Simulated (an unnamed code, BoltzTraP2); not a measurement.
# MgS: deformation potentials from strained cells

Aim: how do the band edges of MgS move and split under small strains? The cell was relaxed beforehand at this level; its volume lies 3.6 % under that of the starting entry.

Main program and level: unnamed code; DFT LDA, scalar-relativistic, plane waves, PAW.

**1. Set-up**

It takes space group P6_3mc (No. 186, hexagonal). The conventional cell has a = 3.985 Å, b = 3.985 Å, c = 6.358 Å, α = 90.00°, β = 90.00°, γ = 120.00°. Mg has 4 S at 2.42 to 2.43 Å nearest. Nearest to S lie 4 Mg at 2.42 to 2.43 Å. Farther neighbours and most contacts between anions are not listed.

**2. Tight relaxation**

The runs that follow take small differences, which need a base closer to rest than an ordinary relaxation gives.

The input, input.yaml:

```yaml
crystal:
  lattice:
    - [3.9852273247, 0.0, 0.0]
    - [-1.9926136624, 3.451308103, 0.0]
    - [0.0, 0.0, 6.3583701837]
  atoms:
    - { symbol: Mg, position: [0.6666666667, 0.3333333333, 0.4965855029] }
    - { symbol: Mg, position: [0.3333333333, 0.6666666667, 0.9965855029] }
    - { symbol: S, position: [0.3333333333, 0.6666666667, 0.3784134971] }
    - { symbol: S, position: [0.6666666667, 0.3333333333, 0.8784134971] }
kpoints:
  mp_grid: { grid: [6, 6, 4] }
hamiltonian:
  xc: lda
scf:
  occupations: { method: fixed }
output:
  forces: true
  stress: true
  eigenvalues: true
relax:
  adjacent_minimum: "off"
  f_tol: 0.001
  max_steps: 60
  cell: { stress_tol: 0.01 }
```

The run is started by

```sh
dft run input.yaml --threads 2 --pin off --max-ram 5120MiB --backend cpu --events-out ev --progress --plain --runs-dir out
```

Numbers of over 12 decimals in the logs are rounded to 6 here.

The program printed:

```text
Engine: dft, aarch64-unknown-linux-gnu
Pseudopotentials: kind: paw
Pseudopotential: Mg, paw, valence charge 10, recommended cutoff 420 eV (normal), Mg.paw
Pseudopotential: S, paw, valence charge 6, recommended cutoff 420 eV (normal), S.paw
Functional definition: SPW92
  exchange = slater_x
  correlation = pw_c
Crystal: 4 atoms, lattice volume = 87.455 Å³
Basis set: ecut = 420 eV, 1725 PW (Γ)
[...]
cell:  # Å, volume = 87.4551 Å³
    - [3.984943, 2.886540629890149e-11, 0]
    - [-1.992471, 3.451062, 0]
    - [0, 0, 6.359317]
  atoms:
    - { symbol: Mg, position: [0.666667, 0.333333, 0.496578] }
    - { symbol: Mg, position: [0.333333, 0.666667, 0.996578] }
    - { symbol: S, position: [0.333333, 0.666667, 0.378421] }
    - { symbol: S, position: [0.666667, 0.333333, 0.878421] }
[key lines of the parts left out:]
SCF converged after 5 iterations
Free energy (F): -5548.044387 eV
Fermi energy:    3.349879 eV
P = ⅓ Tr σ = -0.0002 GPa (-0.002 kbar)
```

Elapsed: 6.9 s, on 2 threads of Arm Neoverse V1, shared host; peak memory 0.35 GiB.

Little changed from the start: no atom moved by 0.005 Å and no cell edge by 0.1 %.

Numbers from this step:

| Property | Result |
| --- | --- |
| free energy | -5548.0444 eV |
| pressure | -2.25e-4 GPa |
| energy per atom | -1387.0111 eV |
| volume per atom | 21.86 Å³ |
| VBM k | 0, 0, 0 |
| CBM k | 0, 0, 0 |
| gap on the ground-state mesh | 3.346 eV |
| direct gap on the ground-state mesh | 3.346 eV |

**3. Effective masses**

The curvature is taken from levels at small steps around each extremum, in 13 directions and at two step lengths.

The input, input.yaml:

```yaml
crystal:
  lattice:
    - [3.9849427083, 0.0, 0.0]
    - [-1.9924713542, 3.451061618, 0.0]
    - [0.0, 0.0, 6.3593168071]
  atoms:
    - { symbol: Mg, position: [0.6666666667, 0.3333333333, 0.49657772] }
    - { symbol: Mg, position: [0.3333333333, 0.6666666667, 0.99657772] }
    - { symbol: S, position: [0.3333333333, 0.6666666667, 0.37842128] }
    - { symbol: S, position: [0.6666666667, 0.3333333333, 0.87842128] }
kpoints:
  mp_grid: { grid: [6, 6, 4] }
hamiltonian:
  xc: lda
scf:
  occupations: { method: gaussian, width: 0.01 }
  n_extra_bands: 10
output:
  eigenvalues: true
  eigenstates:
    kpoints:
      - [0.0, 0.0, 0.0]
      - [0.005073787, -0.002536893, 0.0]
      - [0.0, 0.004394028, 0.0]
      - [0.0, 0.0, 0.008096934]
      - [0.003587709, 0.001313193, 0.0]
      - [0.003587709, -0.004900902, 0.0]
      - [0.003587709, -0.001793854, 0.005725397]
      - [0.003587709, -0.001793854, -0.005725397]
      [... 151 more points cut here ...]
checkpoint:
  read: start.run
  write: ck
  compress: false
  write_wavefunctions: false
  write_every: 100000
```

The program printed:

```text
[...]
Crystal: 4 atoms, lattice volume = 87.455 Å³
Basis set: ecut = 420 eV, 1725 PW (Γ)
Bands: 26, of which v1, the nominal top of the filled ones, is band 16 counted from 1 (15 counted from 0)
Symmetry: 12 space group operations
[...]
k-points: 21 of 144 (time reversal used)
[...]
--- Band table (eV; the first three rows and the last of 21) ---
  k-point 0: bands = [... 12 lower, 2.7668, 3.2069, 3.2069, 3.3499, 6.6962, 7.9122, 10.7048, 10.7048, ... 6 higher]
  k-point 1: bands = [... 12 lower, 2.8274, 2.8274, 3.1385, 3.1385, 7.4093, 8.0656, 10.6618, 10.6618, ... 6 higher]
  k-point 2: bands = [... 12 lower, 2.9791, 2.9791, 2.9791, 2.9791, 8.1828, 8.1828, 10.8502, 10.8502, ... 6 higher]
  k-point 20: bands = [... 12 lower, 1.2207, 1.2207, 2.8049, 2.8049, 8.9958, 8.9958, 9.5627, 9.5627, ... 6 higher]
[key lines of the parts left out:]
SCF converged after 3 iterations
Free energy (F): -5548.044387 eV
Fermi energy:    5.023052 eV
```

Wall time 15 s (2 threads); peak memory 0.4 GiB; 31 s of CPU time.

This step gave:

* gap: 3.346 eV
* least direct gap at the extrema: 3.346 eV

Principal masses from central differences at 0.008 and 0.03 1/Å; none where several bands meet, where no mass tensor could be fitted or where the gap at the point is too small for a parabola. Band extrema:

```
      band          point  k1    k2      k3  valleys in the zone  degeneracy  E - E_VBM (eV)  direct gap there (eV)  m1 (m_e)  m2 (m_e)  m3 (m_e)  DOS mass of one valley (m_e)  conductivity mass (m_e)  non-parabolicity (1/eV)
conduction              Γ   0     0       0                    1           1           3.346                  3.346     0.244     0.253     0.253                          0.25                     0.25                        -
conduction  (0,-0.5,0.34)   0  -0.5  0.3412                    6           1           4.221                  4.903     0.354      0.39     0.979                         0.513                    0.468                        -
   valence              Γ   0     0       0                    1           1               0                  3.346      0.24      3.47      3.47                          1.43                    0.633                        -
```

The refined gap is 3.346 eV, within a few meV of the value on the ground-state mesh.

**4. Strained cell: uniform, +0.5 %**

Uniform scaling of the cell gives the volume potentials and the stiffness against it.

The cell differs from the one that the last finished run ended in (a 3.985 → 4.005 Å, b 3.985 → 4.005 Å, c 6.359 → 6.391 Å).

The input, input.yaml:

```yaml
crystal:
  lattice:
    - [4.0048674218, 0.0, 0.0]
    - [-2.0024337109, 3.4683169261, 0.0]
    - [0.0, 0.0, 6.3911133911]
  atoms:
    - { symbol: Mg, position: [0.6666666667, 0.3333333333, 0.49657772] }
    - { symbol: Mg, position: [0.3333333333, 0.6666666667, 0.99657772] }
    - { symbol: S, position: [0.3333333333, 0.6666666667, 0.37842128] }
    - { symbol: S, position: [0.6666666667, 0.3333333333, 0.87842128] }
kpoints:
  mp_grid: { grid: [6, 6, 4] }
hamiltonian:
  xc: lda
scf:
  occupations: { method: gaussian, width: 0.01 }
  n_extra_bands: 7
output:
  forces: true
  stress: true
  eigenvalues: true
  eigenstates: { kpoints: [[0.0, 0.0, 0.0], [0.0, 0.0, 0.0]] }
  write_potential: true
  volumetric_format: npy
relax:
  adjacent_minimum: "off"
  f_tol: 0.002
  max_steps: 30
```

The program printed:

```text
[...]
--- Relaxed structure (2 steps of the walk, 2 accepted, 0 SCFs on fresh bases) ---
  F+E_penalty+E_count = -5548.04066516 eV   max|allowed force component| = 1.950e-3 eV/Å
  atoms:
    - { symbol: Mg, position: [0.666667, 0.333333, 0.496600] }
    - { symbol: Mg, position: [0.333333, 0.666667, 0.996600] }
    - { symbol: S, position: [0.333333, 0.666667, 0.378399] }
    - { symbol: S, position: [0.666667, 0.333333, 0.878399] }
[key lines of the parts left out:]
SCF converged after 3 iterations
Free energy (F): -5548.040665 eV
Fermi energy:    4.854913 eV
P = ⅓ Tr σ = -0.8929 GPa (-8.929 kbar)
```

Run time: 4.7 s. Hardware: 2 threads; peak memory 0.35 GiB.

Hardly anything moved in the relaxation; the energy changed by under 0.2 meV an atom.

From the run's Fermi level; bands 1 to 16 are filled. Levels at the listed points:

```
k1  k2  k3  band 14 (eV)  band 15 (eV)  band 16 (eV)  band 17 (eV)  band 18 (eV)  band 19 (eV)
 0   0   0        -1.776        -1.776        -1.636         1.636         2.879         5.692
 0   0   0        -1.776        -1.776        -1.636         1.636         2.879         5.692
```

The pressure is -0.89 GPa.

**5. Strained cell: uniform, -0.5 %**

The same strain reversed: the difference of the two runs gives the linear term.

The cell differs from the one that the last finished run ended in (a 4.005 → 3.965 Å, b 4.005 → 3.965 Å, c 6.391 → 6.328 Å).

input.yaml, as its differences from that of step 4:

```diff
@@ -2,5 +2,5 @@
   lattice:
-    - [4.0048674218, 0.0, 0.0]
-    - [-2.0024337109, 3.4683169261, 0.0]
-    - [0.0, 0.0, 6.3911133911]
+    - [3.9650179947, 0.0, 0.0]
+    - [-1.9825089974, 3.4338063099, 0.0]
+    - [0.0, 0.0, 6.3275202231]
   atoms:
```

The program printed:

```text
[...]
Crystal: 4 atoms, lattice volume = 86.150 Å³
Basis set: ecut = 420 eV, 1725 PW (Γ)
Bands: 23, of which v1, the nominal top of the filled ones, is band 16 counted from 1 (15 counted from 0)
Symmetry: 12 space group operations
[...]
k-points: 21 of 144 (time reversal used)
[...]
--- Relaxed structure (3 steps of the walk, 3 accepted, 0 SCFs on fresh bases) ---
  F+E_penalty+E_count = -5548.04055311 eV   max|allowed force component| = 8.821e-7 eV/Å
  atoms:
    - { symbol: Mg, position: [0.666667, 0.333333, 0.496526] }
    - { symbol: Mg, position: [0.333333, 0.666667, 0.996526] }
    - { symbol: S, position: [0.333333, 0.666667, 0.378473] }
    - { symbol: S, position: [0.666667, 0.333333, 0.878473] }
[key lines of the parts left out:]
SCF converged after 3 iterations
Free energy (F): -5548.040553 eV
Fermi energy:    5.194989 eV
P = ⅓ Tr σ = 0.9530 GPa (9.530 kbar)
```

Run time: 6 s. Hardware: 2 threads; peak memory 0.35 GiB; 12 s of CPU time.

No atom moved by 0.005 Å in the relaxation.

From the run's Fermi level; bands 1 to 16 are filled. Levels at the listed points:

```
k1  k2  k3  band 14 (eV)  band 15 (eV)  band 16 (eV)  band 17 (eV)  band 18 (eV)  band 19 (eV)
 0   0   0        -1.858        -1.858        -1.711         1.711         2.899         5.669
 0   0   0        -1.858        -1.858        -1.711         1.711         2.899         5.669
```

The pressure is 0.95 GPa.

**6. Strained cell: along x, +0.5 %**

A stretch along x gives the potentials and stresses for that axis.

The cell differs from the one that the last finished run ended in (a 3.965 → 4.005 Å, b 3.965 → 3.990 Å, c 6.328 → 6.359 Å).

input.yaml, as its differences from that of step 5:

```diff
@@ -2,5 +2,5 @@
   lattice:
-    - [3.9650179947, 0.0, 0.0]
-    - [-1.9825089974, 3.4338063099, 0.0]
-    - [0.0, 0.0, 6.3275202231]
+    - [4.0048674218, 0.0, 0.0]
+    - [-2.0024337109, 3.451061618, 0.0]
+    - [0.0, 0.0, 6.3593168071]
   atoms:
```

The program printed:

```text
[...]
Crystal: 4 atoms, lattice volume = 87.892 Å³
Basis set: ecut = 420 eV, 1733 PW (Γ)
Bands: 23, of which v1, the nominal top of the filled ones, is band 16 counted from 1 (15 counted from 0)
Symmetry: 4 space group operations
[...]
k-points: 39 of 144 (time reversal used)
[...]
--- Relaxed structure (3 steps of the walk, 3 accepted, 0 SCFs on fresh bases) ---
  F+E_penalty+E_count = -5548.04378185 eV   max|allowed force component| = 6.451e-4 eV/Å
  atoms:
    - { symbol: Mg, position: [0.666768, 0.333537, 0.496304] }
    - { symbol: Mg, position: [0.333232, 0.666463, 0.996304] }
    - { symbol: S, position: [0.332703, 0.665407, 0.378695] }
    - { symbol: S, position: [0.667297, 0.334593, 0.878695] }
[key lines of the parts left out:]
SCF converged after 4 iterations
Free energy (F): -5548.043782 eV
Fermi energy:    4.972204 eV
P = ⅓ Tr σ = -0.3122 GPa (-3.122 kbar)
```

Run time: 11 s. Hardware: 2 threads; peak memory 0.38 GiB.

Hardly anything moved in the relaxation; the energy changed by under 0.2 meV an atom.

From the run's Fermi level; bands 1 to 16 are filled. Levels at the listed points:

```
k1  k2  k3  band 14 (eV)  band 15 (eV)  band 16 (eV)  band 17 (eV)  band 18 (eV)  band 19 (eV)
 0   0   0        -1.822        -1.802        -1.656         1.656         2.867         5.639
 0   0   0        -1.822        -1.802        -1.656         1.656         2.867         5.639
```

**7. Strained cell: along x, -0.5 %**

The opposite sign, so that central differences cancel the even orders.

The cell differs from the one that the last finished run ended in (a 4.005 → 3.965 Å, b 3.990 → 3.980 Å, γ 120.1 → 119.9°).

input.yaml, as its differences from that of step 6:

```diff
@@ -2,4 +2,4 @@
   lattice:
-    - [4.0048674218, 0.0, 0.0]
-    - [-2.0024337109, 3.451061618, 0.0]
+    - [3.9650179947, 0.0, 0.0]
+    - [-1.9825089974, 3.451061618, 0.0]
     - [0.0, 0.0, 6.3593168071]
```

The program printed:

```text
[...]
Crystal: 4 atoms, lattice volume = 87.018 Å³
Basis set: ecut = 420 eV, 1725 PW (Γ)
Bands: 23, of which v1, the nominal top of the filled ones, is band 16 counted from 1 (15 counted from 0)
Symmetry: 4 space group operations
[...]
k-points: 39 of 144 (time reversal used)
[...]
--- Relaxed structure (4 steps of the walk, 4 accepted, 0 SCFs on fresh bases) ---
  F+E_penalty+E_count = -5548.04377544 eV   max|allowed force component| = 1.404e-4 eV/Å
  atoms:
    - { symbol: Mg, position: [0.666616, 0.333233, 0.496854] }
    - { symbol: Mg, position: [0.333384, 0.666767, 0.996854] }
    - { symbol: S, position: [0.334013, 0.668026, 0.378145] }
    - { symbol: S, position: [0.665987, 0.331974, 0.878145] }
[key lines of the parts left out:]
SCF converged after 4 iterations
Free energy (F): -5548.043775 eV
Fermi energy:    5.074147 eV
P = ⅓ Tr σ = 0.3177 GPa (3.177 kbar)
```

Elapsed: 14 s, on 2 threads; peak memory 0.38 GiB; 28 s of CPU time.

Relaxation path:

```
step  energy less that of the first step (eV)  largest force component (eV/Å)
   1                                   0.0000                          0.0339
   2                                  -0.0002                          0.0172
   3                                  -0.0002                          0.0022
   4                                  -0.0002                          0.0001
```

The run keeps the 4 symmetry operations that it works with, so distortions that break them were not tested.

Final coordinates:

```cif
data_structure
_symmetry_space_group_name_H-M 'P 1'
_symmetry_Int_Tables_number 1
_cell_length_a 3.9650
_cell_length_b 3.9800
_cell_length_c 6.3593
_cell_angle_alpha 90.000
_cell_angle_beta 90.000
_cell_angle_gamma 119.876
_cell_volume 87.02
loop_
_atom_site_label
_atom_site_type_symbol
_atom_site_fract_x
_atom_site_fract_y
_atom_site_fract_z
_atom_site_occupancy
Mg1 Mg 0.66662 0.33323 0.49685 1
Mg2 Mg 0.33338 0.66677 0.99685 1
S3 S 0.33401 0.66803 0.37814 1
S4 S 0.66599 0.33197 0.87814 1
```

From the run's Fermi level; bands 1 to 16 are filled. Levels at the listed points:

```
k1  k2  k3  band 14 (eV)  band 15 (eV)  band 16 (eV)  band 17 (eV)  band 18 (eV)  band 19 (eV)
 0   0   0         -1.83         -1.81        -1.691         1.691         2.911         5.665
 0   0   0         -1.83         -1.81        -1.691         1.691         2.911         5.665
```

From the first step to the last the energy fell by 0.000 eV, and the largest move was 0.005 Å (S4 and 1 other atom alike).

**8. Strained cell: along z, +0.5 %**

A stretch along z gives the potentials and stresses for that axis.

The cell differs from the one that the last finished run ended in (a 3.965 → 3.985 Å, c 6.359 → 6.391 Å; other edges change by under 0.2 %).

input.yaml, as its differences from that of step 7:

```diff
@@ -2,5 +2,5 @@
   lattice:
-    - [3.9650179947, 0.0, 0.0]
-    - [-1.9825089974, 3.451061618, 0.0]
-    - [0.0, 0.0, 6.3593168071]
+    - [3.9849427083, 0.0, 0.0]
+    - [-1.9924713542, 3.451061618, 0.0]
+    - [0.0, 0.0, 6.3911133911]
   atoms:
```

The program printed:

```text
[...]
Crystal: 4 atoms, lattice volume = 87.892 Å³
Basis set: ecut = 420 eV, 1737 PW (Γ)
Bands: 23, of which v1, the nominal top of the filled ones, is band 16 counted from 1 (15 counted from 0)
Symmetry: 12 space group operations
[...]
k-points: 21 of 144 (time reversal used)
[...]
--- Relaxed structure (3 steps of the walk, 3 accepted, 0 SCFs on fresh bases) ---
  F+E_penalty+E_count = -5548.04382246 eV   max|allowed force component| = 3.088e-4 eV/Å
  atoms:
    - { symbol: Mg, position: [0.666667, 0.333333, 0.497174] }
    - { symbol: Mg, position: [0.333333, 0.666667, 0.997174] }
    - { symbol: S, position: [0.333333, 0.666667, 0.377825] }
    - { symbol: S, position: [0.666667, 0.333333, 0.877825] }
[key lines of the parts left out:]
SCF converged after 4 iterations
Free energy (F): -5548.043822 eV
Fermi energy:    4.955095 eV
P = ⅓ Tr σ = -0.2902 GPa (-2.902 kbar)
```

It took 6.5 s on 2 threads; peak memory 0.35 GiB; 13 s of CPU time.

(Continued in part 2 of 2.)

[Launcher and loader lines and one remark on files are left out of these logs.]

[Logs are printed without paths, hosts, clocks, repeated set-up lines and the standing remarks that a program may print on its own settings, such as how far it seeks lower states.]

[Hosts, paths, dates, database ids (printed as entryN), source tags and the programs' standing remarks are cut or masked in the printed files.]
